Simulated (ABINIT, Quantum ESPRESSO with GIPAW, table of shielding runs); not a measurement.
# LiBr in space group Fm-3m: GIPAW and the converse approach side by side, part 2 of 2

Wanted: shieldings of LiBr in space group Fm-3m from two unrelated programs, to see how far they agree.

ABINIT 10.8.3 and Quantum ESPRESSO with GIPAW.

So far: Starting point; GIPAW: ground state; GIPAW: response.

## (4) Converse method: dipole on Br1; PBE, zora 0, 18 Ha, 5×5×5 (4 shifts)

Level of this step: DFT, PBE, plane-wave PAW (JTH 2.0), scalar-relativistic datasets, non-relativistic dipole terms (zora 0), shielding from the orbital moment that a nuclear dipole induces (ABINIT).

A nuclear dipole of one atomic unit is put on one atom. The ground state with the dipole is followed by the k-derivatives of the wave functions, and the induced orbital moment, with its sign turned, is the shielding tensor applied to the dipole's direction; the site's symmetry gives the rest. The dipole breaks time reversal, so the whole zone is sampled. JTH 2.0 datasets hold the cores' Lamb term.

Contents of run.abi:

```
ndtset 2
acell 3*1.0 Angstrom
rprim
  0.00000000 2.75065000 2.75065000
  2.75065000 0.00000000 2.75065000
  2.75065000 2.75065000 0.00000000
natom 2
ntypat 2
znucl 35 3
typat 1 2
xred
  0.50000000 0.50000000 0.50000000
  0.00000000 0.00000000 0.00000000
pseudos "Br_PBE_JTH.xml, Li_PBE_JTH.xml"
ecut 18
pawecutdg 36
pawovlp -1
kptopt 3
ngkpt 5 5 5
nshiftk 4
shiftk 0.5 0.5 0.5  0.5 0 0  0 0.5 0  0 0 0.5
nband 5
occopt 1
nsym 1
symmorphi 0
istwfk *1
chkprim 0
chksymbreak 0
chksymtnons 0
optforces 0
optstress 0
pawcpxocc 2
usexcnhat 0
paral_atom 0
paral_kgb 0
prtden 0
prteig 0
prtebands 0
prtgsr 0
natnd 1
iatnd 1
atndlist 1 0 0
tolvrs1 1d-14
nstep1 50
rfddk2 1
rfdir2 1 1 1
iscf2 -3
getwfk2 -1
orbmag2 2
tolwfr2 1d-18
nstep2 30
prtwf2 0
```

Command:

```console
$ abinit run.abi > log
```

Numbers of over 12 decimals in the logs are rounded to 6 here.

Log:

```text
DATASET    1 : space group P1 (#  1); Bravais aP (primitive triclinic)
[...]
Values of the parameters that define the memory need for DATASET  1.
     intxc =       0    ionmov =       0      iscf =      17    lmnmax =       9
     lnmax =       5     mgfft =      30  mpssoang =       2    mqgrid =    3001
     natom =       2  nloc_mem =       2    nspden =       1   nspinor =       1
    nsppol =       1      nsym =       1    n1xccc =       1    ntypat =       2
    occopt =       1   xclevel =       2
       mpw =        1033          nfft =       27000          nkpt =         500
 PAW method is used; the additional fine FFT grid is defined by:
   mgfftf=        40    nfftf =     64000
[...]
DATASET    2 : space group P1 (#  1); Bravais aP (primitive triclinic)
[...]
Values of the parameters that define the memory need for DATASET  2 (RF).
     intxc =       0      iscf =      -3    lmnmax =       9     lnmax =       5
     mgfft =      30  mpssoang =       2    mqgrid =    3001     natom =       2
  nloc_mem =       2    nspden =       1   nspinor =       1    nsppol =       1
      nsym =       1    n1xccc =       1    ntypat =       2    occopt =       1
   xclevel =       2
      nfft =       27000          nkpt =         500
[...]
acell      1.8897261259E+00  1.8897261259E+00  1.8897261259E+00 Bohr
              amu      7.99040000E+01  6.94100000E+00
         atndlist      1.0000000000E+00  0.0000000000E+00  0.0000000000E+00
[...]
ecut      1.80000000E+01 Hartree
           getwfk1          0
           getwfk2         -1
            iatnd        1    0
             iscf1         17
             iscf2         -3
              ixc     -101130
           jdtset        1    2
     [kpt list left out]
           kptopt           3
         kptrlatt        5   -5    5     -5    5    5     -5   -5    5
[...]
natnd           1
            natom           2
            nband           5
           ndtset           2
            ngfft          30      30      30
          ngfftdg          40      40      40
             nkpt         500
            nstep1         50
            nstep2         30
             nsym           1
           ntypat           2
        nucdipmom      1.0000000000E+00  0.0000000000E+00  0.0000000000E+00
[...]
occ      2.000000  2.000000  2.000000  2.000000  2.000000
[...]
optforces           0
        optstress           0
           orbmag1          0
           orbmag2          2
        pawcpxocc           2
        pawecutdg      3.60000000E+01 Hartree
          pawovlp     -1.0000000000E+00
[...]
rfddk1          0
            rfddk2          1
            rprim      0.0000000000E+00  2.7506500000E+00  2.7506500000E+00
[...]
shiftk      5.00000000E-01  5.00000000E-01  5.00000000E-01
          spgroup           1
        symmorphi           0
           tolvrs1     1.00000000E-14
           tolvrs2     0.00000000E+00
           tolwfr1     0.00000000E+00
           tolwfr2     1.00000000E-18
            typat      1  2
        usexcnhat           0
           useylm           1
     [wtk list left out]
[...]
xred      5.0000000000E-01  5.0000000000E-01  5.0000000000E-01
[...]
znucl       35.00000    3.00000
[...]
dimensions: {natom: 2, nkpt: 500, mband: 5, nsppol: 1, nspinor: 1, nspden: 1, mpw: 1033, }
cutoff_energies: {ecut:  18.0, pawecutdg:  36.0, }
electrons: {nelect:   1.00000000E+01, charge:   0.00000000E+00, occopt:   1.00000000E+00, tsmear:   1.00000000E-02, }
[...]
Unit cell volume ucvol=  2.8088762E+02 bohr^3
[...]
Coarse grid specifications (used for wave-functions):
[...]
Fine grid specifications (used for densities):
[...]
3.56950271E+02                                ecore*ucvol(ha*bohr**3)
[...]
solver: {iscf: 17, nstep: 50, nline: 4, wfoptalg: 10, }
tolerances: {tolvrs: 1.00E-14, }
[...]
ETOT  1  -21.156995213989    -2.116E+01 1.801E+00 3.281E-01
 ETOT  2  -21.236323244363    -7.933E-02 6.419E-04 1.409E-01
 ETOT  3  -21.235297539583     1.026E-03 2.104E-05 3.920E-02
 ETOT  4  -21.235286731266     1.081E-05 2.285E-06 5.326E-03
 ETOT  5  -21.235325978413    -3.925E-05 1.126E-06 1.259E-04
 ETOT  6  -21.235325693717     2.847E-07 1.138E-08 1.578E-06
 ETOT  7  -21.235325705167    -1.145E-08 8.302E-11 1.246E-07
 ETOT  8  -21.235325708022    -2.855E-09 1.389E-11 1.258E-08
 ETOT  9  -21.235325708048    -2.622E-11 7.974E-13 5.894E-10
 ETOT 10  -21.235325708055    -7.180E-12 5.138E-14 4.658E-11
 ETOT 11  -21.235325708055    -1.776E-13 2.905E-15 8.576E-12
 ETOT 12  -21.235325708055     1.066E-13 8.683E-16 2.666E-13
 ETOT 13  -21.235325708055     1.137E-13 5.353E-17 5.173E-14
 ETOT 14  -21.235325708055    -1.954E-13 8.105E-18 3.497E-15

 At SCF step   14       nres2   =  3.50E-15 < tolvrs=  1.00E-14 =>converged.
[...]
comment   : Summary of ground state results
[...]
f-sum rule ratio=    9.6563354735E-01
 Expectation of eigenvalue derivatives (hartree) for nkpt= 500  k points:
  (in case of degenerate eigenvalues, averaged derivative)
 [levels by k-point left out]

 Nine components of 2nd-order total energy (hartree) are
 1,2,3: 0th-order hamiltonian combined with 1st-order wavefunctions
     kin0=   1.86110454E+01 eigvalue=   2.94271496E+00  local=  -1.18958049E+01  nclr dpl0=  -2.57539530E-07
 4,5,6: 1st-order hamiltonian combined with 1st and 0th-order wfs
     kin1=  -2.11638629E+01  Hartree=   0.00000000E+00     xc=   0.00000000E+00  nclr dpl1=   2.37498422E-10
 7,8,9: eventually, occupation + non-local contributions
    edocc=   0.00000000E+00     enl0=   1.11912257E+00   enl1=  -4.79321160E-01
 10: eventually, PAW "on-site" Hxc contribution: epaw1=   0.00000000E+00
 1-10 gives the relaxation energy (to be shifted if some occ is /=2.0)
   erelax=  -1.08661063E+01
 11 Contribution from 1st-order change of wavefunctions overlap
 eovl1 =  -4.45142846E-02
  No Ewald or frozen-wf contrib.: the relaxation energy is the total one
 2DEtotal=   -0.1086610633E+02 Ha. Also 2DEtotal=   -0.295681816373E+03 eV
    (  non-var. 2DEtotal :   -1.0866106331E+01 Ha)
[...]
symkpt : not enough symmetry to change the number of k points.

 Initialisation of the first-order wave-functions :
  ireadwf=   0
[...]
solver: {iscf: -3, nstep: 30, nline: 4, wfoptalg: 10, }
tolerances: {tolwfr: 1.00E-18, }
[...]
ETOT  6  -10.866106330866     -1.261E-13 6.745E-15 0.000E+00
 ETOT  7  -10.866106330866      2.309E-14 1.470E-16 0.000E+00
 ETOT  8  -10.866106330866      5.329E-15 9.967E-19 0.000E+00

 At SCF step    8   max residual=  9.97E-19 < tolwfr=  1.00E-18 =>converged.
[...]
----iterations are completed or convergence reached----
[...]
f-sum rule ratio=    9.6563354730E-01
 Expectation of eigenvalue derivatives (hartree) for nkpt= 500  k points:
  (in case of degenerate eigenvalues, averaged derivative)
 [levels by k-point left out]

 Nine components of 2nd-order total energy (hartree) are
 1,2,3: 0th-order hamiltonian combined with 1st-order wavefunctions
     kin0=   1.86110454E+01 eigvalue=   2.94271496E+00  local=  -1.18958049E+01  nclr dpl0=  -2.57539530E-07
 4,5,6: 1st-order hamiltonian combined with 1st and 0th-order wfs
     kin1=  -2.11638629E+01  Hartree=   0.00000000E+00     xc=   0.00000000E+00  nclr dpl1=   2.37498253E-10
 7,8,9: eventually, occupation + non-local contributions
    edocc=   0.00000000E+00     enl0=   1.11912257E+00   enl1=  -4.79321160E-01
 10: eventually, PAW "on-site" Hxc contribution: epaw1=   0.00000000E+00
 1-10 gives the relaxation energy (to be shifted if some occ is /=2.0)
   erelax=  -1.08661063E+01
 11 Contribution from 1st-order change of wavefunctions overlap
 eovl1 =  -4.45142846E-02
  No Ewald or frozen-wf contrib.: the relaxation energy is the total one
 2DEtotal=   -0.1086610633E+02 Ha. Also 2DEtotal=   -0.295681816359E+03 eV
    (  non-var. 2DEtotal :   -1.0866106330E+01 Ha)
[...]
symkpt : not enough symmetry to change the number of k points.

 Initialisation of the first-order wave-functions :
  ireadwf=   0
[...]
solver: {iscf: -3, nstep: 30, nline: 4, wfoptalg: 10, }
tolerances: {tolwfr: 1.00E-18, }
[...]
ETOT  2  -10.866100432248     -1.361E-02 5.373E-05 0.000E+00
 ETOT  3  -10.866106321878     -5.890E-06 7.621E-07 0.000E+00
 ETOT  4  -10.866106331065     -9.188E-09 4.708E-10 0.000E+00
 ETOT  5  -10.866106331085     -1.957E-11 9.460E-12 0.000E+00
 ETOT  6  -10.866106331085     -1.190E-13 6.745E-15 0.000E+00
 ETOT  7  -10.866106331085     -5.329E-15 1.470E-16 0.000E+00
 ETOT  8  -10.866106331085      0.000E+00 9.967E-19 0.000E+00

 At SCF step    8   max residual=  9.97E-19 < tolwfr=  1.00E-18 =>converged.
[...]
----iterations are completed or convergence reached----
[...]
f-sum rule ratio=    9.6563354732E-01
 Expectation of eigenvalue derivatives (hartree) for nkpt= 500  k points:
  (in case of degenerate eigenvalues, averaged derivative)
 [levels by k-point left out]

 Nine components of 2nd-order total energy (hartree) are
 1,2,3: 0th-order hamiltonian combined with 1st-order wavefunctions
     kin0=   1.86110454E+01 eigvalue=   2.94271496E+00  local=  -1.18958049E+01  nclr dpl0=  -2.57539530E-07
 4,5,6: 1st-order hamiltonian combined with 1st and 0th-order wfs
     kin1=  -2.11638629E+01  Hartree=   0.00000000E+00     xc=   0.00000000E+00  nclr dpl1=   2.37498407E-10
 7,8,9: eventually, occupation + non-local contributions
    edocc=   0.00000000E+00     enl0=   1.11912257E+00   enl1=  -4.79321160E-01
 10: eventually, PAW "on-site" Hxc contribution: epaw1=   0.00000000E+00
 1-10 gives the relaxation energy (to be shifted if some occ is /=2.0)
   erelax=  -1.08661063E+01
 11 Contribution from 1st-order change of wavefunctions overlap
 eovl1 =  -4.45142846E-02
  No Ewald or frozen-wf contrib.: the relaxation energy is the total one
 2DEtotal=   -0.1086610633E+02 Ha. Also 2DEtotal=   -0.295681816365E+03 eV
    (  non-var. 2DEtotal :   -1.0866106330E+01 Ha)
[...]
Orbital magnetic moment computed with DFPT derivative wavefunctions

 Orbital magnetic moment, Cartesian directions :
 -2.58571873E-03 -1.35417285E-11 -3.13267760E-10

 Chern vector, Cartesian directions :
  7.21914685E-10  2.83425408E-12  2.48929391E-12

 Orbital magnetic moment, term-by-term breakdown :
     rho(1) CC :  -4.06467032E-04  1.35575958E-10 -2.50129569E-10
    rho(1) VV1 :  -1.19958004E-04  8.54744884E-14 -4.78233309E-14
    rho(1) VV2 :   1.46661532E-06 -1.46767914E-14 -8.91299120E-14
     rho(0) NL :   1.49545455E-03 -1.39644725E-10 -1.41406941E-11
   <L_R> terms :  -4.60839973E-04 -9.54359176E-12 -4.88605456E-11
 <A0.An> terms :   8.03609744E-06 -1.67511534E-16  2.67608052E-18
    Lamb terms :  -3.10341098E-03  0.00000000E+00  0.00000000E+00
 Chern vector, term-by-term breakdown :
  Ch CC :  -6.13846906E-07  2.88009036E-12  2.51060367E-12
 Ch vv1 :   6.14568820E-07 -4.58362757E-14 -2.13097623E-14
 Ch vv2 :  -5.55865372E-22 -2.84724967E-21  2.99056489E-21
[...]
---- first-order wavefunction calculations are completed ----

 respfn : d/dk was computed, but no 2DTE, so no DDB output.

== END DATASET(S) ==

[key lines of the parts left out:]
Total energy DC (eV): -7.11334738837857E+04
```

Along the dipole the shielding is 2585.7 ppm. The Chern vector, which should vanish, has length 7.2e-10.

## (5) Converse method: dipole on Br1; PBE, zora 0, 18 Ha, 4×4×4 (4 shifts)

Against the first converse run the mesh is changed, to see how fast the orbital moment converges.

Edit run.abi of step 4 so:

```diff
@@ -18,3 +18,3 @@
 kptopt 3
-ngkpt 5 5 5
+ngkpt 4 4 4
 nshiftk 4
```

Command:

```console
$ abinit run.abi > log
```

Log:

```text
[... set-up and SCF cycles left out ...]

 Orbital magnetic moment computed with DFPT derivative wavefunctions

 Orbital magnetic moment, Cartesian directions :
 -2.58495907E-03 -2.08764468E-10 -2.84566390E-11

 Chern vector, Cartesian directions :
  1.78428091E-08 -1.63809566E-11  1.73430409E-11

 Orbital magnetic moment, term-by-term breakdown :
     rho(1) CC :  -4.05798203E-04 -8.18264292E-11  2.95912532E-11
    rho(1) VV1 :  -1.19862807E-04  5.63442206E-14 -4.94209947E-14
    rho(1) VV2 :   1.46641688E-06 -6.05620098E-14  1.64714961E-13
     rho(0) NL :   1.49545243E-03 -1.62986860E-10 -1.25522286E-11
   <L_R> terms :  -4.60841994E-04  3.60533017E-11 -4.56110566E-11
 <A0.An> terms :   8.03607211E-06 -2.62529320E-16  9.89816847E-17
    Lamb terms :  -3.10341098E-03  0.00000000E+00  0.00000000E+00
 Chern vector, term-by-term breakdown :
  Ch CC :  -5.96706370E-07 -1.64345787E-11  1.73954719E-11
 Ch vv1 :   6.14549179E-07  5.36221381E-14 -5.24310252E-14
 Ch vv2 :   3.17637355E-22 -4.10275436E-22 -2.58240549E-22
[...]
---- first-order wavefunction calculations are completed ----

 respfn : d/dk was computed, but no 2DTE, so no DDB output.

== END DATASET(S) ==
```

Along the dipole the shielding is 2585.0 ppm. The Chern vector, which should vanish, has length 1.8e-08.

## (6) Converse method: dipole on Br1; PBE, zora 0, 18 Ha, 3×3×3 (4 shifts)

Against the first converse run the mesh is changed, to see how fast the orbital moment converges.

Edit run.abi of step 5 so:

```diff
@@ -18,3 +18,3 @@
 kptopt 3
-ngkpt 4 4 4
+ngkpt 3 3 3
 nshiftk 4
```

Command:

```console
$ abinit run.abi > log
```

Log:

```text
[... set-up and SCF cycles left out ...]

 Orbital magnetic moment computed with DFPT derivative wavefunctions

 Orbital magnetic moment, Cartesian directions :
 -2.57170978E-03 -7.72538946E-11 -3.33597516E-10

 Chern vector, Cartesian directions :
  4.08352466E-07  3.69056067E-12 -6.16076119E-13

 Orbital magnetic moment, term-by-term breakdown :
     rho(1) CC :  -3.92688791E-04  5.36163858E-11 -4.52310366E-11
    rho(1) VV1 :  -1.19695368E-04 -4.75487161E-14 -7.74348721E-14
    rho(1) VV2 :   1.46668129E-06 -4.19868671E-14  2.65764617E-13
     rho(0) NL :   1.49540557E-03 -8.53578973E-11 -2.01496185E-10
   <L_R> terms :  -4.60822427E-04 -4.54214600E-11 -8.70581610E-11
 <A0.An> terms :   8.03554273E-06 -1.38753350E-15 -4.63332740E-16
    Lamb terms :  -3.10341098E-03  0.00000000E+00  0.00000000E+00
 Chern vector, term-by-term breakdown :
  Ch CC :  -2.05478480E-07  3.70483120E-12 -6.55720511E-13
 Ch vv1 :   6.13830945E-07 -1.42705317E-14  3.96443926E-14
 Ch vv2 :   4.23516474E-22  5.05138478E-22 -4.98615125E-22
[...]
---- first-order wavefunction calculations are completed ----

 respfn : d/dk was computed, but no 2DTE, so no DDB output.

== END DATASET(S) ==
```

Along the dipole the shielding is 2571.7 ppm. The Chern vector, which should vanish, has length 4.1e-07. In mesh series on salts like this, lengths over 2.5e-7 went with errors from several ppm on light ions to many hundreds on heavy ones, so the run counts as not converged.

## (7) Cost against result

The runs with the dipole on the other atom differ from those above in iatnd alone.

```
                               level  dipole on  shielding along it (ppm)  Chern vector
PBE, zora 0, 18 Ha, 5×5×5 (4 shifts)        Br1                    2585.7       7.2e-10
PBE, zora 0, 18 Ha, 5×5×5 (4 shifts)        Li2                      81.0       1.0e-09
PBE, zora 0, 18 Ha, 4×4×4 (4 shifts)        Br1                    2585.0       1.8e-08
PBE, zora 0, 18 Ha, 4×4×4 (4 shifts)        Li2                      81.0       1.0e-09
PBE, zora 0, 18 Ha, 3×3×3 (4 shifts)        Br1                    2571.7       4.1e-07
PBE, zora 0, 18 Ha, 3×3×3 (4 shifts)        Li2                      81.1       2.5e-09
```

Isotropic shieldings in ppm, all without the macroscopic shape term. Core time is summed over the runs of a row, on shared hosts.

```
                          method  functional  relativity  cutoff             mesh  core time   σ Br1  σ Li2
                           GIPAW         PBE      scalar   65 Ry            8×8×8    8.3 min  2574.6   80.1
                        converse         PBE      zora 0   18 Ha  5×5×5, 4 shifts          -  2585.7   81.0
                        converse         PBE      zora 0   18 Ha  4×4×4, 4 shifts          -  2585.0   81.0
converse (too coarse for a site)         PBE      zora 0   18 Ha  3×3×3, 4 shifts          -  2571.7   81.1
```

## (8) Results

```json
{
 "σ_iso of 81Br (Br1), GIPAW": "2574.6 ppm",
 "σ_iso of 81Br (Br1), converse, zora 0": "2585.7 ppm",
 "σ_iso of 7Li (Li2), GIPAW": "80.1 ppm",
 "σ_iso of 7Li (Li2), converse, zora 0": "81.0 ppm"
}
```

**Reading.** Without spin-orbit coupling the converse values lie +11.1 ppm (Br1) and +1.0 ppm (Li2) from GIPAW's. The two sets of PAW files freeze different cores on Br1 (2721 against 3103 ppm), so valence and core share the total differently. From mesh 4×4×4, 4 shifts to 5×5×5, 4 shifts the converse values move by +0.8 ppm (Br1) and -0.0 ppm (Li2). GIPAW's log warns of levels that differ between two diagonalisations, on empty bands alone, which the response doesn't use. pw.x replaced augmentation functions and says that this moves results, a possible part of the difference between the programs. This build of gipaw.x prints that it isn't audited and that its numbers are no references by themselves. GIPAW's mesh and the cutoffs were not varied. Atoms are fixed at the given structure, with no thermal motion. The shape term of a sphere, left out, would add about 9 ppm to every shielding, by GIPAW's valence susceptibility.

[Banner, clock, file and dataset-listing lines were taken out of the logs.]

[Logs are printed without paths, hosts, clocks, repeated set-up lines and the standing remarks that a program may print on its own settings, such as how far it seeks lower states.]

[Hosts, paths, dates, database ids (printed as entryN), source tags and the programs' standing remarks are cut or masked in the printed files.]

[This study's Quantum ESPRESSO runs used a patched development version (8.0dev).]
